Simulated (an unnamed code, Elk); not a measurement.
## LuInS2 (model structure): what the settings do to the optical spectrum

How far do the settings move the optical read-outs of LuInS2 (model structure)? The cell was made here by substitution or stacking, whether or not such a phase is known. It was built so: All Se replaced by S and Tl replaced by In in the R-3m structure of LuTlSe2. The cell is first relaxed with the unnamed code.

Program: Elk 11.2.3 (patched build). Level of theory: DFT, PBE, all-electron APW+lo, Dirac cores, scalar-relativistic bands, independent-particle optical response without local fields. Results are calculated unless marked as measured.

Report form: the programs' logs are mostly left out.

### 1. Starting point

Symmetry: R-3m, No. 166, trigonal system. The conventional cell has a = 3.867 Å, b = 3.867 Å, c = 22.010 Å, α = 90.00°, β = 90.00°, γ = 120.00°. Lu has 6 S at 2.67 Å nearest. Nearest to In lie 6 S at 3.14 Å. Nearest to S lie 3 Lu at 2.67 Å and 3 In at 3.14 Å. All Se replaced by S and Tl replaced by In in the R-3m structure of LuTlSe2. Farther neighbours and most contacts between anions are not listed.

### 2. Relaxation

Spectra hang on bond lengths, so the cell is first brought to its minimum.

This step: DFT, PBE, plane-wave PAW, default files, scalar-relativistic, relaxation (unnamed code).

input.yaml

```yaml
crystal:
  lattice:
    - [1.93364647, 1.11639131, 7.33652454]
    - [-1.93364647, 1.11639131, 7.33652454]
    - [0.0, -2.23278262, 7.33652454]
  atoms:
    - { symbol: Lu, position: [0.0, 0.0, 0.0] }
    - { symbol: In, position: [0.5, 0.5, 0.5] }
    - { symbol: S, position: [0.26686816, 0.26686816, 0.26686816] }
    - { symbol: S, position: [0.73313184, 0.73313184, 0.73313184] }
kpoints:
  mp_grid: { grid: [7, 7, 7] }
scf:
  occupations: { method: fermi_dirac, width: 0.05 }
hamiltonian:
  xc: pbe
output:
  forces: true
  stress: true
relax:
  f_tol: 0.02
  max_steps: 50
  cell: {}
```

Started as:

```
$ dft run input.yaml --threads 2 --pin off --max-ram 5120MiB --backend cpu --events-out ev --progress --plain --runs-dir out
```

The job ended after 15 s (2 threads of Intel Xeon Platinum 8375C at 2.90GHz (Ice Lake), shared host; peak memory 0.54 GiB).

Step by step:

| step | energy less that of the first step (eV) | largest force component (eV/Å) | pressure (GPa) | volume (Å³) |
| --- | --- | --- | --- | --- |
| 1 | 0.0000 | 0.1414 | 2.84 | 95.02 |
| 2 | -0.0249 | 0.3358 | -1.12 | 100.81 |
| 3 | -0.0401 | 0.0378 | -0.14 | 100.37 |
| 4 | -0.0408 | 0.0011 | -0.01 | 99.89 |
| 5* | -0.0419 | 0.0009 | -0.01 | 99.89 |

Relaxation steps marked * repeat the geometry before them on a plane-wave basis chosen anew for their cell, so energy and pressure can jump there.

The run keeps the 12 symmetry operations that it works with, so distortions that break them were not tested.

| conventional cell, symmetrised | before | after | change |
| --- | --- | --- | --- |
| a (Å) | 3.867 | 3.914 | +1.2 % |
| b (Å) | 3.867 | 3.914 | +1.2 % |
| c (Å) | 22.010 | 22.584 | +2.6 % |
| volume (Å³/atom) | 23.76 | 24.97 | +5.1 % |

The atoms that moved most (Å, as changes of fractional coordinates times the final cell):

| atom | dx | dy | dz | length |
| --- | --- | --- | --- | --- |
| S3 | 0.000 | 0.000 | 0.018 | 0.018 |
| S4 | 0.000 | 0.000 | -0.018 | 0.018 |

The relaxation ends with a largest force component of 9.5e-4 eV/Å and a pressure of -0.01 GPa.

### 3. Ground state

The self-consistent density comes first; it also tells whether there is a gap, which decides the occupations and the need for a Drude term.

This step: DFT, PBE, all-electron APW+lo, Dirac cores, scalar-relativistic bands, ground state (Elk 11.2.3 (patched build)).

elk.in

```
tasks
  0
  120

xctype
  20

nempty
  10

lorbcnd
  .true.

rgkmax
  7.0

swidth
  0.0018375

maxscl
  100

epsengy
  1e-05

sppath
  './'

avec
  3.698570786773 2.135370839360 14.225752766553
  -3.698570786773 2.135370839360 14.225752766553
  0.000000000000 -4.270741678720 14.225752766553

atoms
  3
  'Lu.in'
  1
  0.000000000000 0.000000000000 0.000000000000   0.000 0.000 0.000
  'In.in'
  1
  0.500000000000 0.500000000000 0.500000000000   0.000 0.000 0.000
  'S.in'
  2
  0.267658074200 0.267658074200 0.267658074200   0.000 0.000 0.000
  0.732341925800 0.732341925800 0.732341925800   0.000 0.000 0.000

ngridk
  6 6 6
```

Started as:

```
$ OMP_NUM_THREADS=2 elk
```

Read-outs, printed or worked out from the files:

* total energy: -21263 Ha
* Fermi energy: 5.379 eV
* DOS at the Fermi level: 2.32e-4 states/eV/cell
* gap on the k-mesh: 0.8048 eV
* direct gap on the mesh: 2.038 eV

There is a gap, 0.80 eV on this mesh (points off the mesh can give less), so no carriers' term is needed.

### 4. Independent particles

The spectrum is a sum over vertical transitions between filled and empty bands at the fixed density, so many empty bands are needed.

This step: DFT, PBE, all-electron APW+lo, Dirac cores, scalar-relativistic bands, independent-particle optical response without local fields (Elk 11.2.3 (patched build)).

elk.in: that of step 3 with these lines changed.

```diff
@@ -1,4 +1,7 @@
 tasks
-  0
-  120
+  121
+
+optcomp
+  1 1
+  3 3
 
@@ -17,9 +20,7 @@
 swidth
-  0.0018375
+  0.0110248
 
-maxscl
-  100
-
-epsengy
-  1e-05
+wplot
+  400 100 0
+  0.0 0.55124
```

Started as:

```
$ OMP_NUM_THREADS=2 elk
```

This step gave:

```
electronic dielectric constant ε∞, mean over x, y and z (by symmetry where fewer were run) : 8.816
```

Sum at mesh points, not converged in k; values under the direct gap are tails of Lorentzian lines. Im ε against photon energy; read off at these points:

| photon energy (eV) | E ∥ x | E ∥ z |
| --- | --- | --- |
| 0.00 | 0 | 0 |
| 0.50 | 0.144 | 0.152 |
| 1.00 | 0.333 | 0.347 |
| 1.50 | 0.679 | 0.692 |
| 2.00 | 1.66 | 1.63 |
| 2.50 | 3.46 | 3.08 |
| 3.00 | 6.93 | 5.93 |
| 3.50 | 12.5 | 14.3 |
| 3.71 | 14.3 | 16.1 |
| 4.00 | 11.9 | 18.0 |
| 4.50 | 10.2 | 14.9 |
| 5.00 | 9.04 | 11.3 |
| 5.50 | 7.57 | 7.12 |
| 6.00 | 6.94 | 6.19 |
| 6.50 | 4.91 | 3.99 |
| 7.00 | 3.44 | 2.62 |
| 7.50 | 3.53 | 2.06 |
| 8.00 | 3.66 | 1.95 |
| 8.50 | 3.89 | 1.95 |
| 9.00 | 2.94 | 1.96 |
| 9.50 | 2.47 | 2.14 |
| 10.00 | 2.03 | 1.75 |
| 10.50 | 1.83 | 1.75 |
| 11.00 | 1.60 | 1.85 |
| 11.50 | 1.48 | 1.63 |
| 12.00 | 1.31 | 1.39 |
| 12.50 | 1.19 | 1.23 |
| 13.00 | 1.01 | 0.995 |
| 13.50 | 0.796 | 0.912 |
| 14.00 | 0.695 | 0.850 |
| 14.50 | 0.636 | 0.719 |

The Im ε (E ∥ x) has its highest peak at 3.71 eV. 

### 5. RPA with local fields

The induced potential is part of this response.

This step: DFT, PBE, all-electron APW+lo, Dirac cores, scalar-relativistic bands, RPA, optical limit (Elk 11.2.3 (patched build)).

elk.in: that of step 4 with these lines changed.

```diff
@@ -1,3 +1,9 @@
 tasks
-  121
+  320
+
+fxctype
+  1
+
+gmaxrf
+  1.5
```

Started as:

```
$ OMP_NUM_THREADS=2 elk
```

This step gave:

```
electronic dielectric constant ε∞, mean over x, y and z (by symmetry where fewer were run) : 7.847
```

The runs together, line E ∥ x. The Im ε, E ∥ x by photon energy; read off at these points:

| photon energy (eV) | base run | RPA with local fields |
| --- | --- | --- |
| 0.00 | 0 | - |
| 0.50 | 0.144 | 0.115 |
| 1.00 | 0.333 | 0.264 |
| 1.50 | 0.679 | 0.528 |
| 2.00 | 1.66 | 1.25 |
| 2.50 | 3.46 | 2.44 |
| 3.00 | 6.93 | 5.44 |
| 3.50 | 12.5 | 10.3 |
| 3.71 | 14.3 | 12.1 |
| 3.75 | 14.3 | 12.1 |
| 4.00 | 11.9 | 10.4 |
| 4.50 | 10.2 | 8.62 |
| 5.00 | 9.04 | 8.48 |
| 5.50 | 7.57 | 7.09 |
| 6.00 | 6.94 | 6.52 |
| 6.50 | 4.91 | 4.80 |
| 7.00 | 3.44 | 3.39 |
| 7.50 | 3.53 | 3.32 |
| 8.00 | 3.66 | 3.35 |
| 8.50 | 3.89 | 3.61 |
| 9.00 | 2.94 | 2.78 |
| 9.50 | 2.47 | 2.22 |
| 10.00 | 2.03 | 1.82 |
| 10.50 | 1.83 | 1.58 |
| 11.00 | 1.60 | 1.40 |
| 11.50 | 1.48 | 1.24 |
| 12.00 | 1.31 | 1.14 |
| 12.50 | 1.19 | 1.02 |
| 13.00 | 1.01 | 0.995 |
| 13.50 | 0.796 | 0.832 |
| 14.00 | 0.695 | 0.712 |
| 14.50 | 0.636 | 0.645 |

ε∞ goes from 8.82 to 7.85.

### 6. Broadening, 0.05 eV

The broadening is typed; it stands in for lifetimes and for the finite mesh, and it sets peak heights.

This step: DFT, PBE, all-electron APW+lo, Dirac cores, scalar-relativistic bands, independent-particle optical response without local fields (Elk 11.2.3 (patched build)).

elk.in: that of step 5 with these lines changed.

```diff
@@ -1,9 +1,3 @@
 tasks
-  320
-
-fxctype
-  1
-
-gmaxrf
-  1.5
+  121
 
@@ -26,3 +20,3 @@
 swidth
-  0.0110248
+  0.0018375
```

Started as:

```
$ OMP_NUM_THREADS=2 elk
```

Read-outs, printed or worked out from the files:

```
electronic dielectric constant ε∞, mean over x, y and z (by symmetry where fewer were run) : 8.857
```

The Im ε, E ∥ x has structure finer than the step of the table below, so its rows give means over 0.5 eV, whole bins alone (the curve runs from 0 to 15.0 eV). Peaks (eV: height): base run 3.71: 14.3; broadening, 0.05 eV 2.77: 9.72, 3.75: 27.9, 4.65: 12.5.

The runs together, line E ∥ x. Table of Im ε, E ∥ x by photon energy; means over each step:

| photon energy (eV) | base run | broadening, 0.05 eV |
| --- | --- | --- |
| 0.5 | 0.146 | 0.0247 |
| 1.0 | 0.339 | 0.0581 |
| 1.5 | 0.704 | 0.129 |
| 2.0 | 1.68 | 1.06 |
| 2.5 | 3.65 | 2.49 |
| 3.0 | 6.97 | 6.93 |
| 3.5 | 12.1 | 16.2 |
| 4.0 | 12.1 | 13.8 |
| 4.5 | 10.2 | 11.1 |
| 5.0 | 9.06 | 9.81 |
| 5.5 | 7.62 | 7.65 |
| 6.0 | 6.84 | 7.92 |
| 6.5 | 4.93 | 4.63 |
| 7.0 | 3.52 | 2.67 |
| 7.5 | 3.53 | 3.40 |
| 8.0 | 3.69 | 3.71 |
| 8.5 | 3.79 | 4.46 |
| 9.0 | 2.97 | 2.83 |
| 9.5 | 2.45 | 2.40 |
| 10.0 | 2.04 | 1.88 |
| 10.5 | 1.82 | 1.80 |
| 11.0 | 1.61 | 1.51 |
| 11.5 | 1.48 | 1.48 |
| 12.0 | 1.32 | 1.28 |
| 12.5 | 1.18 | 1.18 |
| 13.0 | 1.01 | 0.982 |
| 13.5 | 0.802 | 0.698 |
| 14.0 | 0.696 | 0.634 |
| 14.5 | 0.640 | 0.544 |

ε∞ goes from 8.82 to 8.86.

### 7. Long-range kernel, α = 0.1 with scissors of 0.5 eV

The long-range kernel −α/q² adds an attraction of electron and hole with one typed parameter; it suits continuum excitons, not bound series.

This step: DFT, PBE, all-electron APW+lo, Dirac cores, scalar-relativistic bands, linear-response TDDFT with the long-range kernel, α = 0.1, optical limit (Elk 11.2.3 (patched build)).

elk.in: that of step 6 with these lines changed.

```diff
@@ -1,3 +1,9 @@
 tasks
-  121
+  320
+
+fxctype
+  200
+
+gmaxrf
+  1.5
 
@@ -6,2 +12,5 @@
   3 3
+
+fxclrc
+  0.1 0.0
 
@@ -20,3 +29,3 @@
 swidth
-  0.0018375
+  0.0110248
 
@@ -25,2 +34,5 @@
   0.0 0.55124
+
+scissor
+  0.018375
```

Started as:

```
$ OMP_NUM_THREADS=2 elk
```

This step gave:

| Item | Value |
| --- | --- |
| electronic dielectric constant ε∞, mean over x, y and z (by symmetry where fewer were run) | 7.521 |

The runs together, line E ∥ x. Table of Im ε, E ∥ x by photon energy; read off at these points:

| photon energy (eV) | RPA with local fields | long-range kernel, α = 0.1 with scissors of 0.5 eV |
| --- | --- | --- |
| 0.50 | 0.115 | 0.0863 |
| 1.00 | 0.264 | 0.190 |
| 1.50 | 0.528 | 0.342 |
| 2.00 | 1.25 | 0.634 |
| 2.50 | 2.44 | 1.46 |
| 3.00 | 5.44 | 2.89 |
| 3.50 | 10.3 | 6.47 |
| 3.75 | 12.1 | 8.51 |
| 4.00 | 10.4 | 12.0 |
| 4.20 | 8.95 | 13.3 |
| 4.50 | 8.62 | 10.7 |
| 5.00 | 8.48 | 8.90 |
| 5.50 | 7.09 | 8.52 |
| 6.00 | 6.52 | 7.00 |
| 6.50 | 4.80 | 6.35 |
| 7.00 | 3.39 | 4.63 |
| 7.50 | 3.32 | 3.31 |
| 8.00 | 3.35 | 3.27 |
| 8.50 | 3.61 | 3.30 |
| 9.00 | 2.78 | 3.53 |
| 9.50 | 2.22 | 2.69 |
| 10.00 | 1.82 | 2.16 |
| 10.50 | 1.58 | 1.78 |
| 11.00 | 1.40 | 1.55 |
| 11.50 | 1.24 | 1.38 |
| 12.00 | 1.14 | 1.22 |
| 12.50 | 1.02 | 1.12 |
| 13.00 | 0.995 | 1.01 |
| 13.50 | 0.832 | 0.986 |
| 14.00 | 0.712 | 0.826 |
| 14.50 | 0.645 | 0.708 |

Against “RPA with local fields”: ε∞ goes from 7.85 to 7.52. Kernel and scissors change together here, so their effects are mixed.

### 8. RPA-bootstrap kernel with scissors of 0.5 eV

The RPA-bootstrap kernel takes its long-range strength once from the RPA dielectric constant, with no iteration.

This step: DFT, PBE, all-electron APW+lo, Dirac cores, scalar-relativistic bands, linear-response TDDFT with the rbo kernel, optical limit (Elk 11.2.3 (patched build)).

elk.in: that of step 7 with these lines changed.

```diff
@@ -4,3 +4,3 @@
 fxctype
-  200
+  212
 
@@ -12,5 +12,2 @@
   3 3
-
-fxclrc
-  0.1 0.0
```

Started as:

```
$ OMP_NUM_THREADS=2 elk
```

The run ended with an error.

The program's message: “Error(genvfxc): fxctype not defined : 212 0 0”

### 9. A changed input

In this try the input is made faulty on purpose, to show what that does.

This step: DFT, PBE, all-electron APW+lo, Dirac cores, scalar-relativistic bands, independent-particle optical response without local fields (Elk 11.2.3 (patched build)).

elk.in: that of step 8 with these lines changed.

```diff
@@ -1,9 +1,3 @@
 tasks
-  320
-
-fxctype
-  212
-
-gmaxrf
-  1.5
+  121
 
@@ -30,6 +24,3 @@
   400 100 0
-  0.0 0.55124
-
-scissor
-  0.018375
+  0.0 15
```

Started as:

```
$ OMP_NUM_THREADS=2 elk
```

The run finished. A setting was moved off its sound value on purpose, so it serves as a test and not as the result.

The fault put into the input: the energy window typed in electronvolts.

The cure is to go back to the base run's input.

ε∞ stays at 8.82.

The runs together, line E ∥ x. Table of Im ε, E ∥ x by photon energy; read off at these points:

| photon energy (eV) | sound run | this run |
| --- | --- | --- |
| 0.00 | 0 | 0 |
| 0.50 | 0.144 | 0.168 |
| 1.00 | 0.333 | 0.336 |
| 1.50 | 0.679 | 1.02 |
| 2.00 | 1.66 | 1.72 |
| 2.50 | 3.46 | 4.23 |
| 3.00 | 6.93 | 6.89 |
| 3.50 | 12.5 | 8.92 |
| 3.71 | 14.3 | 9.73 |
| 4.00 | 11.9 | 10.9 |
| 4.09 | 11.1 | 11.1 |
| 4.50 | 10.2 | 10.1 |
| 5.00 | 9.04 | 8.89 |
| 5.50 | 7.57 | 7.84 |
| 6.00 | 6.94 | 6.83 |
| 6.50 | 4.91 | 5.40 |
| 7.00 | 3.44 | 3.84 |
| 7.50 | 3.53 | 3.52 |
| 8.00 | 3.66 | 3.70 |
| 8.50 | 3.89 | 3.39 |
| 9.00 | 2.94 | 2.86 |
| 9.50 | 2.47 | 2.42 |
| 10.00 | 2.03 | 2.04 |
| 10.50 | 1.83 | 1.78 |
| 11.00 | 1.60 | 1.60 |
| 11.50 | 1.48 | 1.44 |
| 12.00 | 1.31 | 1.29 |
| 12.50 | 1.19 | 1.13 |
| 13.00 | 1.01 | 0.970 |
| 13.50 | 0.796 | 0.831 |
| 14.00 | 0.695 | 0.719 |
| 14.50 | 0.636 | 0.661 |

### 10. Ground state for the next step

The same ground state, with the settings of the next step.

This step: DFT, PBE, all-electron APW+lo, Dirac cores, scalar-relativistic bands, ground state (Elk 11.2.3 (patched build)).

elk.in: that of step 9 with these lines changed.

```diff
@@ -1,7 +1,4 @@
 tasks
-  121
-
-optcomp
-  1 1
-  3 3
+  1
+  120
 
@@ -11,3 +8,3 @@
 nempty
-  10
+  24
 
@@ -20,7 +17,9 @@
 swidth
-  0.0110248
+  0.0018375
 
-wplot
-  400 100 0
-  0.0 15
+maxscl
+  100
+
+epsengy
+  1e-05
```

Started as:

```
$ OMP_NUM_THREADS=2 elk
```

### 11. More empty states

Transitions reach only as high as the empty bands summed, and the bands left out also lower the static response.

This step: DFT, PBE, all-electron APW+lo, Dirac cores, scalar-relativistic bands, independent-particle optical response without local fields (Elk 11.2.3 (patched build)).

elk.in: that of step 10 with these lines changed.

```diff
@@ -1,4 +1,7 @@
 tasks
-  1
-  120
+  121
+
+optcomp
+  1 1
+  3 3
 
@@ -17,9 +20,7 @@
 swidth
-  0.0018375
+  0.0110248
 
-maxscl
-  100
-
-epsengy
-  1e-05
+wplot
+  400 100 0
+  0.0 1.46997
```

Started as:

```
$ OMP_NUM_THREADS=2 elk
```

Numbers from this step:

- electronic dielectric constant ε∞, mean over x, y and z (by symmetry where fewer were run): 8.860
- centre of weight of the strongest loss peak in the window: 16.89 eV

The runs together, line E ∥ x. Im ε, E ∥ x against photon energy; read off at these points:

| photon energy (eV) | base run | more empty states |
| --- | --- | --- |
| 0.00 | 0 | 0 |
| 0.50 | 0.144 | 0.144 |
| 1.00 | 0.333 | 0.333 |
| 1.50 | 0.679 | 0.679 |
| 2.00 | 1.66 | 1.66 |
| 2.50 | 3.46 | 3.48 |
| 3.00 | 6.93 | 6.93 |
| 3.50 | 12.5 | 12.5 |
| 3.71 | 14.3 | 14.3 |
| 4.00 | 11.9 | 11.9 |
| 4.50 | 10.2 | 10.2 |
| 5.00 | 9.04 | 9.04 |
| 5.50 | 7.57 | 7.57 |
| 6.00 | 6.94 | 6.94 |
| 6.50 | 4.91 | 4.91 |
| 7.00 | 3.44 | 3.45 |
| 7.50 | 3.53 | 3.53 |
| 8.00 | 3.66 | 3.66 |
| 8.50 | 3.89 | 3.88 |
| 9.00 | 2.94 | 2.94 |
| 9.50 | 2.47 | 2.47 |
| 10.00 | 2.03 | 2.03 |
| 10.50 | 1.83 | 1.83 |
| 11.00 | 1.60 | 1.60 |
| 11.50 | 1.48 | 1.48 |
| 12.00 | 1.31 | 1.31 |
| 12.50 | 1.19 | 1.19 |
| 13.00 | 1.01 | 1.01 |
| 13.50 | 0.796 | 0.796 |
| 14.00 | 0.695 | 0.695 |
| 14.50 | 0.636 | 0.636 |

ε∞ goes from 8.82 to 8.86.

### 12. The ladder

Missteps, static runs and runs along another axis are left out of this table.

The series side by side:

| no. | run | electronic dielectric constant ε∞, mean over x, y and z (by symmetry where fewer were run) |
| --- | --- | --- |
| 1 | independent particles | 8.816 |
| 2 | RPA with local fields | 7.847 |
| 3 | broadening, 0.05 eV | 8.857 |
| 4 | long-range kernel, α = 0.1 with scissors of 0.5 eV | 7.521 |
| 5 | more empty states | 8.860 |

### 13. Outcome

| Quantity | Value |
| --- | --- |
| electronic dielectric constant ε∞, mean over x, y and z (by symmetry where fewer were run) (independent particles) | 8.82 |

**Reading.** ε∞, missteps apart, moves most in “long-range kernel, α = 0.1 with scissors of 0.5 eV, local fields included” (-15 %) and “RPA with local fields” (-11 %). It changes by under 1 % in “more empty states” and “broadening, 0.05 eV”. On the mesh the gap is 0.80 eV and the least direct gap 2.04 eV, so on this mesh the band edges lie at different points. Across the runs of step 12 the electronic dielectric constant ε∞, mean over x, y and z (by symmetry where fewer were run) runs from 7.52 (long-range kernel, α = 0.1 with scissors of 0.5 eV) to 8.86 (more empty states). In the base spectrum excitons and phonon-assisted transitions are missing, and so are local fields; PBE gaps are as a rule too small, which pulls the onset down and ε∞ up. Long-range and bootstrap kernels model the attraction of electron and hole only roughly. Spin-orbit coupling is left out although heavy atoms are present. In the base run the sum runs over mesh points 0.31 Å⁻¹ apart with no interpolation, so peaks are partly noise of the mesh, and static values can be far off. Besides steps told in other documents, this task had 1 step that the program refused or didn't finish; those not told in a step above aren't shown.

[Machine, clock and banner lines and Python warnings are left out of the logs.]

[Logs are printed without paths, hosts, clocks, repeated set-up lines and the standing remarks that a program may print on its own settings, such as how far it seeks lower states.]

[Hosts, paths, dates, database ids (printed as entryN), source tags and the programs' standing remarks are cut or masked in the printed files.]
